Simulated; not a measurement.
# Bands by layer and vacuum level of bilayer AlClO, part 3 of 4

Wanted: the bands by layer, the work function or ionisation potential, and valence spectra of bilayer AlClO.

DFT, LDA, plane-wave PAW, default files, scalar-relativistic.

So far, gap on the k-mesh (eV): step 2 (the crystal that the slab is cut from) 3.29.

## Step 4: Layer-resolved bands, DOS and potential (continued)

The DOS has structure finer than the step of the table below, so its rows give means over 1 eV, whole bins alone (the curve runs from -20.1 to 8.38 eV). Peaks (eV: height): total -13.3: 17.9, -1.9: 15.4, -0.6: 14.5, 7.0: 9.05; Cl 3p -2.0: 7.01, -1.4: 7.28, -0.6: 10.1; O 2p -4.4: 3.97, -3.6: 4.17, -1.9: 7.55, -0.6: 4.07; Al 3p -13.3: 1.65, 7.0: 3.44, 7.6: 2.57, 8.2: 2.61; Al 3s -6.3: 0.910, 5.8: 1.30, 6.3: 2.73, 6.9: 2.16.

The DOS by E, zero at the valence-band maximum; means over each step; values in states/eV/cell:

```csv
E (eV),total,Cl 3p,O 2p,Al 3p,Al 3s,Cl 3s,O 2s
-19,0.00401,1.7e-5,0,4.2e-4,9.6e-4,4.5e-5,0.00255
-18,2.41,0.00752,0.00931,0.458,0.320,0.0142,1.60
-17,4.94,0.00544,0.0138,0.887,0.131,0.00849,3.87
-16,0.646,1.8e-4,8.4e-4,0.0367,0.00941,1.4e-4,0.595
-15,0,0,0,0,0,0,0
-14,1.70,0.00607,0.00877,0.229,0.0577,1.38,0.0175
-13,6.30,0.0244,0.0211,0.581,0.124,5.44,0.0968
-12,0,0,0,0,0,0,0
-11,0,0,0,0,0,0,0
-10,0,0,0,0,0,0,0
-9,0,0,0,0,0,0,0
-8,0,0,0,0,0,0,0
-7,0.930,0.0607,0.598,0.0245,0.238,0.00224,0.00376
-6,3.84,0.224,2.57,0.238,0.676,0.0487,0.0645
-5,3.56,0.546,2.12,0.460,0.257,0.0808,0.0741
-4,7.18,2.03,3.57,0.974,0.310,0.133,0.101
-3,6.23,2.48,2.78,0.666,0.109,0.0473,0.0791
-2,10.4,5.13,4.50,0.467,0.0812,0.0445,0.0555
-1,10.8,7.22,3.21,0.211,0.0193,0.0258,0.0325
0,5.02,3.77,1.16,0.0408,0.00474,0.00878,0.00475
1,0,0,0,0,0,0,0
2,0,0,0,0,0,0,0
3,0,0,0,0,0,0,0
4,0.114,0.0118,0.00260,0.00485,0.0640,0.00886,0.0153
5,1.28,0.121,0.0755,0.0825,0.665,0.0637,0.0950
6,3.56,0.410,0.296,0.563,1.54,0.140,0.203
7,6.19,0.605,0.419,2.25,1.46,0.121,0.350
```

This run's widths, added to any smearing of the DOS itself: Gaussian 0.15 eV, Lorentzian 0.05 eV plus 0.05 an eV of depth. Intensity against binding energy, zero at the valence-band maximum; values in % of the maximum within 13 eV:

| binding energy (eV) | 21.2 eV | 60 eV | 100 eV | 1486.7 eV | 5414.7 eV |
| --- | --- | --- | --- | --- | --- |
| -1 | 0.999 | 1.02 | 1.10 | 0.982 | 0.427 |
| 0 | 35.1 | 27.4 | 32.1 | 32.2 | 10.7 |
| 1 | 72.5 | 65.8 | 74.6 | 59.8 | 19.5 |
| 2 | 86.1 | 95.5 | 93.6 | 61.6 | 20.6 |
| 3 | 43.7 | 51.7 | 49.8 | 32.1 | 11.8 |
| 4 | 37.8 | 50.3 | 45.4 | 28.7 | 12.7 |
| 5 | 17.9 | 27.7 | 23.3 | 13.4 | 6.95 |
| 6 | 18.4 | 31.1 | 25.0 | 13.1 | 7.69 |
| 7 | 5.05 | 8.46 | 6.90 | 4.23 | 2.64 |
| 8 | 0.816 | 1.45 | 1.32 | 1.60 | 1.23 |
| 9 | 0.405 | 0.886 | 0.906 | 1.78 | 1.52 |
| 10 | 0.255 | 0.824 | 0.940 | 2.58 | 2.35 |
| 11 | 0.179 | 1.11 | 1.38 | 4.75 | 4.51 |
| 12 | - | 2.58 | 3.37 | 13.2 | 12.9 |
| 13 | - | 18.6 | 24.5 | 102 | 102 |
| 14 | - | 8.10 | 11.0 | 50.3 | 50.3 |
| 15 | - | 2.74 | 3.80 | 12.9 | 11.2 |
| 16 | - | 5.87 | 8.56 | 21.7 | 14.1 |
| 17 | - | 16.4 | 24.1 | 57.4 | 34.4 |
| 18 | - | 9.28 | 13.5 | 32.4 | 19.8 |
| 19 | - | 2.30 | 3.32 | 8.15 | 5.16 |
| 20 | - | 0.900 | 1.28 | 3.22 | 2.12 |

Maxima picked by a test of local sharpness, so broad peaks and shoulders can be missing; peaks within 0.45 eV of a curve's cut are left out. Valence peaks, by row:

```
photon energy (eV)  binding energy (eV)  height (% of the maximum within 13 eV)  main shell  its share (%)
              21.2                5.691                                   20.85        O 2p          88.03
              21.2                3.591                                   42.44        O 2p          58.48
              21.2                2.991                                   43.79        O 2p          51.76
              21.2                1.941                                   90.15       Cl 3p          52.56
              21.2                1.391                                   78.48       Cl 3p          69.17
              21.2               0.5908                                     100       Cl 3p          74.49
                60                17.04                                    16.5        O 2s          91.09
                60                13.29                                   25.91       Cl 3s          91.21
                60                5.691                                   35.23        O 2p          91.24
                60                4.291                                   51.82        O 2p          82.18
                60                3.641                                   54.04        O 2p          80.52
                60                2.941                                   52.02        O 2p          76.38
                60                1.941                                     100        O 2p          75.04
                60               0.6408                                   83.76        O 2p          52.68
               100                17.04                                   24.21        O 2s          93.24
               100                13.29                                   34.29       Cl 3s          91.94
               100                5.691                                   28.29        O 2p          84.65
               100                4.291                                   46.19        O 2p          68.63
               100                3.641                                   49.54        O 2p          65.51
               100                2.991                                   49.92        O 2p          59.01
               100                1.941                                   97.99        O 2p          56.96
               100                1.391                                   82.92       Cl 3p          60.34
               100               0.6408                                     100       Cl 3p          66.08
              1487                17.04                                   57.55        O 2s          94.04
              1487                13.29                                   146.5       Cl 3s          96.69
              1487                5.741                                   14.08       Al 3s          30.64
              1487                4.291                                   29.08       Cl 3p          48.96
              1487                3.641                                   31.32       Cl 3p          61.15
              1487                3.041                                   32.17       Cl 3p          70.53
              1487                1.891                                   64.41       Cl 3p          80.93
              1487                1.391                                   64.09       Cl 3p           88.6
              1487               0.5908                                    86.1       Cl 3p          92.17
              5415                17.04                                   34.47        O 2s          91.74
              5415                13.29                                     147       Cl 3s          98.07
              5415                5.791                                   8.018       Al 3s          45.72
              5415                4.341                                   13.92       Cl 3s          35.16
              5415                3.041                                    11.8       Cl 3p           62.4
              5415                1.891                                    21.5       Cl 3p          78.94
              5415                1.391                                   21.04       Cl 3p          86.79
              5415               0.5908                                   27.89       Cl 3p          91.98
```

The planar mean, electrostatic potential oscillates, so the rows of the table below give means over windows of 1 Å about each position, cut where the curve ends. Its maxima inside the range that stand out by 2 % of the span (Å: eV): 8.7: 0.914, 11.8: 0.774, 13.6: 6.06, 15.5: 0.774, 18.6: 0.914. Its minima: 8.0: -2.21, 10.2: -6.32, 12.5: -2.29, 14.8: -2.29, 17.0: -6.32, 19.3: -2.21.

From the valence-band maximum. The planar mean, electrostatic potential by z; means over each step:

```csv
z (Å),"planar mean, electrostatic potential (eV)"
0,7.97
1,7.97
2,7.97
3,7.97
4,7.97
5,7.96
6,7.87
7,5.25
8,-1.17
9,-0.609
10,-5.83
11,-3.36
12,-0.443
13,1.28
14,3.42
15,-1.08
16,-1.66
17,-6.07
18,-2.15
19,-0.752
20,3.02
21,7.72
22,7.96
23,7.97
24,7.97
25,7.97
26,7.97
27,7.97
```

The intensity has structure finer than the step of the table below, so its rows give means over 1 eV, whole bins alone (the curve runs from -20.1 to 1.38 eV). Peaks (eV: height): Cl K-beta -0.7: 99.8; Cl K-beta, E along x -1.7: 98.2; Cl K-beta, E along y -0.6: 158; Cl K-beta, E along z -0.6: 112; Cl L2,3 -13.3: 99.9.

Shapes are the site's partial DOS without matrix elements, which overweights lines from ligand s bands. The intensity by emission energy less the core level's binding energy, zero at the valence-band maximum; means over each step; 7 of 14 lines; values in % of the unpolarised maximum:

```csv
emission energy less the core level's binding energy (eV),Cl K-beta,"Cl K-beta, E along x","Cl K-beta, E along y","Cl K-beta, E along z","Cl L2,3",Al K-beta,"Al K-beta, E along x"
-19,0.170,0.164,0.133,0.213,0.624,15.1,12.9
-18,0.224,0.204,0.151,0.317,1.02,44.2,38.6
-17,0.245,0.228,0.172,0.334,1.52,59.0,51.7
-16,0.246,0.244,0.197,0.298,2.70,25.9,22.6
-15,0.290,0.289,0.234,0.346,7.41,14.9,15.1
-14,0.424,0.383,0.308,0.583,43.4,33.8,39.7
-13,0.523,0.460,0.358,0.751,68.5,40.5,60.0
-12,0.479,0.503,0.378,0.556,11.3,11.3,16.5
-11,0.554,0.625,0.448,0.590,3.40,4.84,6.27
-10,0.707,0.830,0.558,0.734,1.64,3.31,3.91
-9,0.968,1.19,0.725,0.993,0.978,3.10,3.35
-8,1.49,1.97,1.01,1.48,0.670,4.04,3.93
-7,2.99,4.58,1.64,2.76,0.617,9.63,7.75
-6,5.98,8.56,2.67,6.72,1.23,28.2,19.8
-5,13.6,18.5,4.57,17.6,2.03,59.5,67.6
-4,29.0,43.0,12.1,32.0,2.74,97.6,114
-3,42.4,65.9,24.5,36.7,1.29,79.4,81.6
-2,71.5,88.6,62.2,63.7,1.10,56.3,48.3
-1,93.7,54.1,132,95.4,0.714,30.1,31.3
0,57.6,13.8,94.8,64.1,0.330,9.91,8.56
```

The broadened DOS, unweighted empty DOS has structure finer than the step of the table below, so its rows give means over 0.5 eV, whole bins alone (the curve runs from -0.966 to 7.83 eV). Peaks (eV: height): 7.03: 7.07.

The broadened DOS, unweighted empty DOS by E, zero at the valence-band maximum; means over each step:

E (eV), broadened DOS, unweighted empty DOS (states/eV/cell) and a bar:
```
      3.0       0.00 
      3.5       0.01 
      4.0       0.10 
      4.5       0.56 ##
      5.0       1.31 ######
      5.5       2.14 ##########
      6.0       3.37 ###############
      6.5       5.22 #######################
      7.0       6.74 ##############################
      7.5       5.56 #########################
```

Recipe: projected DOS times atomic cross section and asymmetry factor (unpolarised light, 54.7° from the beam), occupied states only, Fermi edge at 300 K, a Lorentzian width of 0.05 eV growing by 0.05 eV per eV of binding energy, and a resolution of 0.15 eV. Each atom is damped by exp[−depth/(λ cos θ)], θ = 60° from the normal, λ from the universal curve. Curves are cut 10 eV under the photon energy, above any shell that the free atom's threshold puts out of reach, or at the lower edge of the window: 11.2 eV at 21.2 eV, 20.1 eV at 60 eV, 20.1 eV at 100 eV, 20.1 eV at 1486.7 eV and 20.1 eV at 5414.7 eV. Matrix elements of the solid and inelastic losses aren't modelled, nor non-dipole terms, which matter above 3 keV.

How the area divides among the shells (%):

```csv
shell,21.2 eV,60 eV,100 eV,1486.7 eV,5414.7 eV
Cl 3s,0.0,7.7,9.7,35.3,56.4
Cl 3p,53.4,20.3,32.7,32.3,16.4
Al 3s,0.2,0.9,0.9,3.1,4.1
Al 3p,0.2,1.5,1.6,0.8,0.3
O 2s,0.0,8.8,12.4,23.5,21.5
O 2p,46.2,60.8,42.7,5.0,1.3
```

Regions along c: top from 17.0 to 23.4 Å, middle from 11.3 to 16.0 Å.

States with weight above 0.08 nearest the zero at X of the zone, within the window kept, -5.9 to 6.5 eV (levels that the program groups as degenerate share a row):

```csv
E (eV),"weight, total","weight, top","weight, middle"
-4.36,2.00,0.66,0.44
-4.25,2.00,0.43,0.43
-4.21,2.00,0.47,0.06
-4.21,2.00,0.53,0.05
-2.07,2.00,0.46,0.55
-1.69,2.00,0.56,0.41
-0.73,2.00,0.59,0.44
-0.46,2.00,0.41,0.81
-0.32,2.00,0.01,1.96
-0.18,2.00,0.99,0.00
```

States with weight above 0.08 nearest the zero at Γ of the zone, within the window kept, -5.9 to 6.5 eV (levels that the program groups as degenerate share a row):

| E (eV) | weight, total | weight, top | weight, middle |
| --- | --- | --- | --- |
| -1.43 | 1.00 | 0.36 | 0.17 |
| -1.18 | 1.00 | 0.23 | 0.52 |
| -0.94 | 1.00 | 0.28 | 0.03 |
| -0.90 | 1.00 | 0.21 | 0.17 |
| -0.86 | 1.00 | 0.01 | 0.94 |
| -0.59 | 1.00 | 0.29 | 0.24 |
| -0.34 | 1.00 | 0.48 | 0.04 |
| -0.33 | 1.00 | 0.49 | 0.01 |
| -0.05 | 1.00 | 0.02 | 0.92 |
| -0.03 | 1.00 | 0.21 | 0.40 |

States with weight above 0.08 nearest the zero at Y of the zone, within the window kept, -5.9 to 6.5 eV (levels that the program groups as degenerate share a row):

```
E (eV)  weight, total  weight, top  weight, middle
 -3.41           2.00         0.31            0.88
 -3.09           2.00         0.61            0.29
 -2.99           2.00         0.72            0.14
 -2.98           2.00         0.27            0.07
 -2.07           2.00         0.52            0.79
 -1.48           2.00         0.07            1.82
 -1.38           2.00         0.62            0.57
 -1.36           2.00         0.94            0.01
 -0.72           2.00         0.63            0.32
 -0.28           2.00         0.32            1.06
```

States with weight above 0.08 nearest the zero at S of the zone, within the window kept, -5.9 to 6.5 eV (levels that the program groups as degenerate share a row):

| E (eV) | weight, total | weight, top | weight, middle |
| --- | --- | --- | --- |
| -3.62 | 2.00 | 0.22 | 1.46 |
| -3.42 | 2.00 | 0.43 | 0.60 |
| -3.37 | 2.00 | 0.75 | 0.24 |
| -3.29 | 2.00 | 0.54 | 0.29 |
| -2.11 | 2.00 | 0.54 | 0.49 |
| -1.87 | 2.00 | 0.49 | 0.46 |
| -1.05 | 2.00 | 0.56 | 0.51 |
| -0.99 | 2.00 | 0.44 | 0.63 |
| -0.90 | 2.00 | 0.39 | 1.01 |
| -0.67 | 2.00 | 0.63 | 0.37 |

The largest force component on a free atom is 0.080 eV/Å. The relaxation held a dispersion term that this run leaves out, so the two needn't agree; the term doesn't enter the levels.

Run time: 15 s on 4 threads of AMD EPYC 7B13 (Zen 3), shared host (SCF, states at listed k-points, fields at the nuclei and DOS, LDA, AlClO, 12 atoms, k-mesh 8×8×1, cutoff 420 eV).

[end of part 3 of 4]

[Logs are printed without paths, hosts, clocks, repeated set-up lines and the standing remarks that a program may print on its own settings, such as how far it seeks lower states.]

[Hosts, paths, dates, database ids (printed as entryN), source tags and the programs' standing remarks are cut or masked in the printed files.]

[Maps of the electrostatic potential energy from the program leave out the sawtooth potential of an applied field or a dipole correction, so their vacuum need not be flat; work functions include it.]
